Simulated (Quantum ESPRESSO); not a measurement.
Entries from a set of simulations; values are calculated unless marked as measured.

```cif
data_h
_symmetry_space_group_name_H-M 'I4/mmm'
_symmetry_Int_Tables_number 139
_cell_length_a 2.8118
_cell_length_b 2.8118
_cell_length_c 3.8573
_cell_angle_alpha 90.000
_cell_angle_beta 90.000
_cell_angle_gamma 90.000
_cell_volume 30.50
loop_
_atom_site_label
_atom_site_type_symbol
_atom_site_symmetry_multiplicity
_atom_site_Wyckoff_symbol
_atom_site_fract_x
_atom_site_fract_y
_atom_site_fract_z
_atom_site_occupancy
H1 H 4 e 0.00000 0.00000 0.90018 1
_calc_subject 'H (I4/mmm): converging a phonon run'
_calc_method 'DFT LDA, scalar-relativistic, plane waves, PseudoDojo norm-conserving pseudopotentials'
_calc_program 'Quantum ESPRESSO 7.5'
_calc_settings_of_one_run 'cutoff 74 Ry, 12×12×12 k-mesh, fixed occupations, response threshold 1.00e-18, field response on, q point (0, 0, 0)'
_calc_notes 'Loose values of ecutwfc turn the lowest mode imaginary, an artefact that vanishes at the tightest setting. These are harmonic frequencies at zero temperature: anharmonic shifts and linewidths and thermal expansion are left out. The structure comes from a database and need not be the phase that is stable at ambient conditions.'
_calc_space_group_after_relaxation 'I4/mmm'
_calc_volume_per_atom '7.62 Å³'
_calc_gap_on_the_k_mesh '7.18 eV'
_calc_highest_optical_zone_centre_mode_no_lo_to_term '4072 cm⁻¹'
_calc_lowest_optical_zone_centre_mode '215.1 cm⁻¹'
_calc_mean_high_frequency_dielectric_constant '2.01'
_calc_imaginary_optical_modes_at_the_zone_centre_no_q_mesh_in_this_session 'none'
_calc_shift_between_the_two_tightest_values_of_ecutwfc '0.30 cm⁻¹'
_calc_shift_between_the_two_tightest_values_of_k_divisions '0.0100 cm⁻¹'
_calc_shift_between_the_two_tightest_values_of_ecutrho_ecutwfc '0 cm⁻¹'
_calc_shift_between_the_two_tightest_values_of_conv_thr '0.080 cm⁻¹'
_calc_shift_between_the_two_tightest_values_of_tr2_ph '0.0100 cm⁻¹'
_calc_cheapest_settings_within_5_cm_minus1_each '74 Ry, 4×4×4 k-points, tr2_ph 1e-12'
```

Measured cost of this study's runs, whether or not they are used above (LDA, H, 2 atoms), on shared hosts:

| program | run | k-mesh | cutoff | hardware | runs | wall time |
| --- | --- | --- | --- | --- | --- | --- |
| Quantum ESPRESSO's pw.x | SCF | 2×2×2 to 16×16×16 | 26 Ry to 92 Ry | 4 MPI ranks of Arm Neoverse N1 | 25 | 0.92 to 7.3 s each |
| Quantum ESPRESSO's pw.x | cell relaxation | 10×10×10 | 74 Ry | 4 MPI ranks of Arm Neoverse N1 | 1 | 64 s |
| Quantum ESPRESSO's ph.x | phonons by linear response | 4×4×4 to 16×16×16 | 59 Ry to 92 Ry | 4 MPI ranks of Arm Neoverse N1 | 18 | 2.4 to 48 s each |
| Quantum ESPRESSO's dynmat.x | zone-centre modes, IR and Raman | 12×12×12 | 74 Ry | 1 thread of Arm Neoverse N1 | 1 | 0.49 s |
| Quantum ESPRESSO's ph.x | phonons by linear response (altered settings) | 2×2×2 to 12×12×12 | 26 Ry to 74 Ry | 4 MPI ranks of Arm Neoverse N1 | 15 | 2.2 to 23 s each |

Each time is that of one step. Some steps read the files of earlier runs, which need not all be listed here.

[Host names and launcher messages were left out of these logs when they were recorded.]

[Logs are printed without paths, hosts, clocks, repeated set-up lines and the standing remarks that a program may print on its own settings, such as how far it seeks lower states.]

[Hosts, paths, dates, database ids (printed as entryN), source tags and the programs' standing remarks are cut or masked in the printed files.]
